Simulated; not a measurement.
# Levels of theory for the phonons of CaSi2 (R-3m), part 2 of 2

Which level is worth its cost for the vibrations of CaSi2 (R-3m)?

DFT PBEsol, scalar-relativistic, plane waves, PAW; PAW set soft_1 (the session's first sound run).

So far. Step 3 (Tight relaxation): The largest force component left is 0.20 meV/Å and the pressure is 0.001 GPa, within the tolerances set. The cell now holds 21.87 Å³/atom.

**4. Phonons at this level, level PBEsol, PAW; PAW set soft 1**

Phonons at the base level, against which the other rungs are read.

Contents of input.yaml:

```yaml
crystal:
  lattice:
    - [1.9043917027, 1.0995010622, 5.2222585973]
    - [-1.9043917027, 1.0995010622, 5.2222585973]
    - [0.0, -2.1990021244, 5.2222585973]
  atoms:
    - { symbol: Ca, position: [0.0, 0.0, 0.0] }
    - { symbol: Si, position: [0.8022974169, 0.8022974169, 0.8022974169] }
    - { symbol: Si, position: [0.1977025831, 0.1977025831, 0.1977025831] }
kpoints:
  mp_grid: { grid: [15, 15, 15] }
hamiltonian:
  xc: pbesol
  pseudopotentials: { kind: paw, paw: { folder: soft_1 }, xc_functional: pbe }
scf:
  occupations: { method: methfessel_paxton, width: 0.2 }
output:
  eigenvalues: true
phonons:
  method: dfpt
```

The run is started by

```
dft run input.yaml --threads 4 --pin off --max-ram 16384MiB --backend cpu --events-out ev --progress --plain --runs-dir out
```

Numbers of over 12 decimals in the logs are rounded to 6 here.

What it wrote:

```text
[...]
Crystal: 3 atoms, lattice volume = 65.609 Å³
Basis set: ecut = 420 eV, 1271 PW (Γ), exchange–correlation on 80×80×80 points (8 copies of the dense FFT grid, shifted against one another)
Bands: 13, of which v1, the nominal top of the filled ones, is band 9 counted from 1 (8 counted from 0)
Symmetry: 12 space group operations
k-points: 904 of 3375 (irreducible under 2 space group operations, time reversal used)
[...]
SCF iter   1: F=—  HF=-3038.372192 eV  |F-HF|=—  |Δ(HF+E_count)|=         —  Δρ=3.37e-2  dr2=1.18e0  ethr=3.10e-3  ⟨swp⟩=7.0  Hψ=85956  notcnv=0
[...]
SCF iter  10: F=-3037.974140 eV  HF=-3037.974140 eV  |F-HF|=0.00e0  |Δ(HF+E_count)|=  3.46e-11  S|Δr|=    0.00e0  Δρ=6.62e-8  dr2=2.69e-12  ethr=1.00e-12  ⟨swp⟩=6.5  Hψ=58217  notcnv=0
SCF 1 converged in 10 iterations: F = -3037.974140 eV  dr2 = 2.69e-12
[...]
DFPT response loops at Γ: preconditioner auto → Kerker (q_TF=auto, 2.199 Å⁻¹) (partly filled bands, converged f_vac=0.000); β = 1.00, the filter's whole step (`scf.mixing.beta` (0.50) is not read by the response loops under this deck's `scf.mixing.preconditioner`; to damp them name `kerker` or `kerker_dos`, under which they read `scf.mixing.beta`, and type it under 1.00, their step now; both keys bind the ground state too); Broyden in place of MSR1
SCF converged after 10 iterations
[...]
Free energy (F): -3037.974140 eV
[...]
Internal energy: -3037.974249 eV  (E = F + TS)
E sigma→0 (E₀):  -3037.974167 eV
Entropy (-TS):   0.000109 eV (0.036 meV/atom)
Fermi energy:    7.498409 eV
[...]
--- Band table (eV; the first three rows and the last of 904) ---
  k-point 0: bands = [... 5 lower, 3.2226, 5.0589, 6.5492, 6.5492, 9.5862, 10.4748, 10.4748, 10.4838]
  k-point 1: bands = [... 5 lower, 3.2136, 5.1382, 6.1577, 6.4492, 9.8546, 10.2583, 10.2767, 10.5435]
  k-point 2: bands = [... 5 lower, 3.1733, 5.3136, 5.4032, 6.1975, 9.6501, 10.0160, 10.2779, 11.0949]
  k-point 903: bands = [... 5 lower, 1.6080, 6.3063, 6.7687, 8.1898, 8.6592, 9.3376, 9.3446, 10.6617]
--- Phonons (Γ-DFPT): 4 representative perturbations + reference, on 904 of 3375 k-points (Σ response iterations 12) ---
  k mesh reduced under 2 symmetry operations, with k and −k counted as one. Each operation leaves every solved perturbation unchanged. A smaller set is not used because it would not reduce the number of displacements times k-points to solve
  ASR residual: 5.819e-5 → 0.000e0 eV/Å²; symmetrization residual: 5.757e-6 eV/Å²
  ASR residual per site (eV/Å²): 5.82e-5 1.68e-5 1.68e-5
  Γ frequencies (cm⁻¹): 0.00 0.00 0.00 170.29 170.29 267.41 367.10 420.01 420.01
  non-analytic LO–TO correction: not included (Born effective charges unavailable; polar crystals: no LO–TO splitting at Γ)
```

It took 82 s on 4 threads of Arm Neoverse V2, shared host; peak memory 2.3 GiB.

Numbers from this step:

```
sum-rule residual before enforcement                    : 5.82e-5 eV/Å²
point group                                             : -3m
highest optical mode at the zone centre (no LO-TO term) : 420.0 cm⁻¹
lowest optical zone-centre mode                         : 170.3 cm⁻¹
```

Patterns of degenerate modes are one choice out of their space. The modes at Γ (shares of kinetic energy by element, %):

```csv
mode,frequency (cm⁻¹),symmetry,Ca %,Si %
1,0.0,acoustic,42,58
2,0.0,acoustic,42,58
3,0.0,acoustic,42,58
4,170.3,Eu,58,42
5,170.3,Eu,58,42
6,267.4,A2u,58,42
7,367.1,A1g,0,100
8,420.0,Eg,0,100
9,420.0,Eg,0,100
```

Displacements in mode 4 (170.3 cm⁻¹), the largest set to 1:
```
Ca1  1.00  0.00  0.00
Si2 -0.71  0.00  0.00
Si3 -0.71  0.00  0.00
```

Displacements in mode 9 (420.0 cm⁻¹), the largest set to 1:
```
Ca1  0.00  0.00  0.00
Si2 -1.00  0.00  0.00
Si3  1.00  0.00  0.00
```

Acoustic zeros apart, the lowest mode solved is real, 170 cm⁻¹.

**5. Relaxation at the next level**

LDA is the simplest rung. It overbinds, so a smaller cell is to be expected. The cell is relaxed at this level first, starting from the base cell; the level goes from PBEsol, PAW; PAW set soft_1 to LDA, PAW; PAW set soft_1.

This step: DFT LDA, scalar-relativistic, plane waves, PAW; PAW set soft_1.

input.yaml, as its differences from that of step 4:

```diff
@@ -12,3 +12,3 @@
 hamiltonian:
-  xc: pbesol
+  xc: lda
   pseudopotentials: { kind: paw, paw: { folder: soft_1 }, xc_functional: pbe }
@@ -17,4 +17,9 @@
 output:
+  forces: true
+  stress: true
   eigenvalues: true
-phonons:
-  method: dfpt
+relax:
+  adjacent_minimum: "off"
+  f_tol: 0.001
+  max_steps: 60
+  cell: { stress_tol: 0.01 }
```

What it wrote:

```text
[...]
Crystal: 3 atoms, lattice volume = 65.609 Å³
Basis set: ecut = 420 eV, 1271 PW (Γ), FFT grids on a1−a3, a2−a3, a3
Bands: 13, of which v1, the nominal top of the filled ones, is band 9 counted from 1 (8 counted from 0)
Symmetry: 12 space group operations
[...]
k-points: 344 of 3375
[...]
--- Relaxed structure (5 steps of the walk, 5 accepted, 1 SCFs on fresh bases) ---
[...]
cell:  # Å, volume = 63.7899 Å³
    - [1.889844, 1.091102, 5.155962]
    - [-1.889844, 1.091102, 5.155962]
    - [-3.9298521952646765e-18, -2.182203, 5.155962]
  atoms:
    - { symbol: Ca, position: [0, 0, 0] }
    - { symbol: Si, position: [0.801974, 0.801974, 0.801974] }
    - { symbol: Si, position: [0.198026, 0.198026, 0.198026] }
[key lines of the parts left out:]
SCF converged after 6 iterations
Free energy (F): -2991.245634 eV
Fermi energy:    7.594879 eV
P = ⅓ Tr σ = -0.0002 GPa (-0.002 kbar)
```

Elapsed: 19 s, on 4 threads; peak memory 0.61 GiB; 74 s of CPU time.

Step by step:

```csv
step,energy less that of the first step (eV),largest force component (eV/Å),pressure (GPa),volume (Å³)
1,0.0000,0.0274,-1.86,65.61
2,-0.0099,0.1041,0.24,63.46
3,-0.0110,0.0177,-0.07,63.83
4,-0.0111,0.0017,-0.01,63.80
5,-0.0111,0.0001,0.00,63.79
6*,-0.0110,0.0001,0.00,63.79
```

Relaxation steps marked * repeat the geometry before them on a plane-wave basis chosen anew for their cell, so energy and pressure can jump there.

The run keeps the 12 symmetry operations that it works with, so distortions that break them were not tested.

```csv
"conventional cell, symmetrised",before,after,change
a (Å),3.809,3.780,-0.8 %
b (Å),3.809,3.780,-0.8 %
c (Å),15.667,15.468,-1.3 %
volume (Å³/atom),21.87,21.26,-2.8 %
```

Final coordinates:

```
Ca Si
1.0
     1.88984    1.09110    5.15596
    -1.88984    1.09110    5.15596
     0.00000   -2.18220    5.15596
Ca Si
1 2
Direct
  0.00000 0.00000 0.00000
  0.80197 0.80197 0.80197
  0.19803 0.19803 0.19803
```

Numbers from this step:

```
pressure        : -2.00e-4 GPa
volume per atom : 21.26 Å³
```

The volume is 21.26 Å³/atom, -2.8 % against the base level.

The cell shrank by 2.8 % in volume. From the first step to the last the energy fell by 0.011 eV, across changes of basis, and the largest move was 0.005 Å (Si3 and 1 other atom alike).

**6. Phonons at this level, level LDA, PAW; PAW set soft 1**

Phonons at this level's own cell.

input.yaml, the sections that differ from step 5:

```yaml
crystal:
  lattice:
    - [1.8898436353, 1.0911017316, 5.1559616948]
    - [-1.8898436353, 1.0911017316, 5.1559616948]
    - [0.0, -2.1822034632, 5.1559616948]
  atoms:
    - { symbol: Ca, position: [0.0, 0.0, 0.0] }
    - { symbol: Si, position: [0.8019739401, 0.8019739401, 0.8019739401] }
    - { symbol: Si, position: [0.1980260599, 0.1980260599, 0.1980260599] }
output:
  eigenvalues: true
phonons:
  method: dfpt
# kpoints, hamiltonian, scf: as in step 5
# relax: removed
```

What it wrote:

```text
[...]
Crystal: 3 atoms, lattice volume = 63.790 Å³
Basis set: ecut = 420 eV, 1241 PW (Γ), exchange–correlation on 80×80×80 points (8 copies of the dense FFT grid, shifted against one another)
Bands: 13, of which v1, the nominal top of the filled ones, is band 9 counted from 1 (8 counted from 0)
Symmetry: 12 space group operations
k-points: 904 of 3375 (irreducible under 2 space group operations, time reversal used)
[...]
k-point 2: bands = [... 5 lower, 3.3199, 5.4266, 5.5288, 6.3088, 9.8071, 10.1184, 10.3668, 11.2747]
  k-point 903: bands = [... 5 lower, 1.6892, 6.4440, 6.9122, 8.2887, 8.8013, 9.4159, 9.4752, 10.8528]
[...]
ASR residual: 4.256e-5 → 0.000e0 eV/Å²; symmetrization residual: 5.313e-6 eV/Å²
  ASR residual per site (eV/Å²): 4.26e-5 1.55e-5 1.55e-5
  Γ frequencies (cm⁻¹): 0.00 0.00 0.00 175.69 175.69 275.27 371.08 424.89 424.89
[...]
[key lines of the parts left out:]
SCF converged after 10 iterations
Free energy (F): -2991.245634 eV
Fermi energy:    7.594879 eV
```

Run time: 81 s. Hardware: 4 threads; peak memory 2.2 GiB.

Numbers from this step:

```
sum-rule residual before enforcement                    : 4.26e-5 eV/Å²
highest optical mode at the zone centre (no LO-TO term) : 424.9 cm⁻¹
lowest optical zone-centre mode                         : 175.7 cm⁻¹
```

The highest optical mode at the zone centre (no LO-TO term) is 424.9 cm⁻¹, +4.9 cm⁻¹ against the base run, at a volume -2.8 % from the base. Acoustic zeros apart, the lowest mode solved is real, 176 cm⁻¹.

**7. Summary of results**

* highest optical mode at the zone centre (no LO-TO term), PBEsol, PAW; PAW set soft_1: 420 cm⁻¹
* highest optical mode at the zone centre (no LO-TO term), LDA, PAW; PAW set soft_1: 425 cm⁻¹

Across the rungs the highest optical mode at the zone centre (no LO-TO term) spans 420 cm⁻¹ (PBEsol, PAW; PAW set soft_1) to 425 cm⁻¹ (LDA, PAW; PAW set soft_1), a spread of 1.2 % of the base value, while the cell spans 21.26 (LDA, PAW; PAW set soft_1) to 21.87 Å³/atom (PBEsol, PAW; PAW set soft_1). The phonon runs cost from 5.2 min (LDA, PAW; PAW set soft_1) to 5.2 min (PBEsol, PAW; PAW set soft_1) of CPU time. The lowest optical mode at Γ spans 170 cm⁻¹ (PBEsol, PAW; PAW set soft_1) to 176 cm⁻¹ (LDA, PAW; PAW set soft_1). With no gap, or one that is small against the smearing, the frequencies hang on the k mesh and the smearing, most of all near Kohn anomalies. The PAW files were made for PBE and serve the other functionals too. These are harmonic frequencies at zero temperature: anharmonic shifts, linewidths and thermal expansion are left out.

[Logs are printed without paths, hosts, clocks, repeated set-up lines and the standing remarks that a program may print on its own settings, such as how far it seeks lower states.]

[Hosts, paths, dates, database ids (printed as entryN), source tags and the programs' standing remarks are cut or masked in the printed files.]
